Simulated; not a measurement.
## CdS (Hawleyite): B_T against temperature, fitted and tested on a withheld row

System: CdS (Hawleyite), 1 Cd and 1 S in the cell, space group F-43m. Cell as run: a = 4.139, b = 4.139, c = 4.139 Å, angles 60.0, 60.0, 60.0°, 2 atoms. From the study “Quasi-harmonic thermodynamics of CdS (Hawleyite, F-43m)”.

Method: DFT PBE+D3(BJ), scalar-relativistic, plane waves, PAW. Settings shared by all rows: cutoff 487.2 eV, 8×8×8 k-mesh, fixed occupations, 4×4×4 q-mesh. The program's warnings: phonon interpolation lacks quadrupole term and thermal expansion settings.

Quasi-harmonic; a, b, c are the run's own cell vectors.

The table, with one value held back:

```csv
temperature (K),B_T (GPa)
0,57.99
50,57.77
100,57.25
150,56.61
200,55.92
250,55.22
298.15,54.54
300,54.52
350,53.81
400,53.11
450,52.41
500,51.72
550,51.03
600,50.34
650,49.66
700,?
750,48.33
800,47.67
```

**Question.** What B_T should the row at temperature = 700 K hold? Fit a suitable law to the other rows.

**Law.** Once most modes are excited, both the growth of the volume and the vibrations' own part of the curvature go almost in proportion to T, so B_T is close to a straight line. Only rows from 300 K up are used. In symbols, B_T = c0 + c1 τ, τ = T/100 K, with B_T in GPa.

**Fit.** Least squares on 10 rows: the means are 5.35 for τ and 51.26 for the value; the sums about the means are Sxx = 25.025 and Sxy = -34.3. So c1 = Sxy/Sxx = -1.3706 and c0 = 51.26 − c1 × 5.35 = 58.5929.

```
temperature (K)    τ  computed     fit  computed − fit
            300    3     54.52  54.481           0.039
            350  3.5     53.81  53.796           0.014
            400    4     53.11  53.111          -0.001
            450  4.5     52.41  52.425          -0.015
            500    5     51.72  51.740          -0.020
            550  5.5     51.03  51.055          -0.025
            600    6     50.34  50.369          -0.029
            650  6.5     49.66  49.684          -0.024
            750  7.5     48.33  48.313           0.017
            800    8     47.67  47.628           0.042
```

The modulus falls by 1.37 GPa for each 100 K, 2.5 % of its value at 300 K.

**Prediction.** At temperature = 700 K, τ = 7, so the law predicts 48.999 GPa. The computed value is 48.99 GPa, 0.009 below the prediction (under 0.1 % of it). The row lies between fitted rows, so this is an interpolation. The miss is smaller than the rms residual of the fit, 0.025.

The run (DFPT phonons and thermal expansion, PBE+D3(BJ), CdS, 2 atoms, k-mesh 8×8×8, cutoff 487.2 eV, q-mesh 4×4×4) took 6.9 min on 4 threads of Intel Xeon Platinum 8559C (Emerald Rapids), shared host.

[Logs are printed without paths, hosts, clocks, repeated set-up lines and the standing remarks that a program may print on its own settings, such as how far it seeks lower states.]

[Hosts, paths, dates, database ids (printed as entryN), source tags and the programs' standing remarks are cut or masked in the printed files.]

[A step with changed settings may run another functional than the one named; its input shows which.]

[Pressures of single members of a volume series are the stress at the run's cutoff; with an incomplete basis they can lie off −dE/dV of the same runs, and they are not shown converged.]
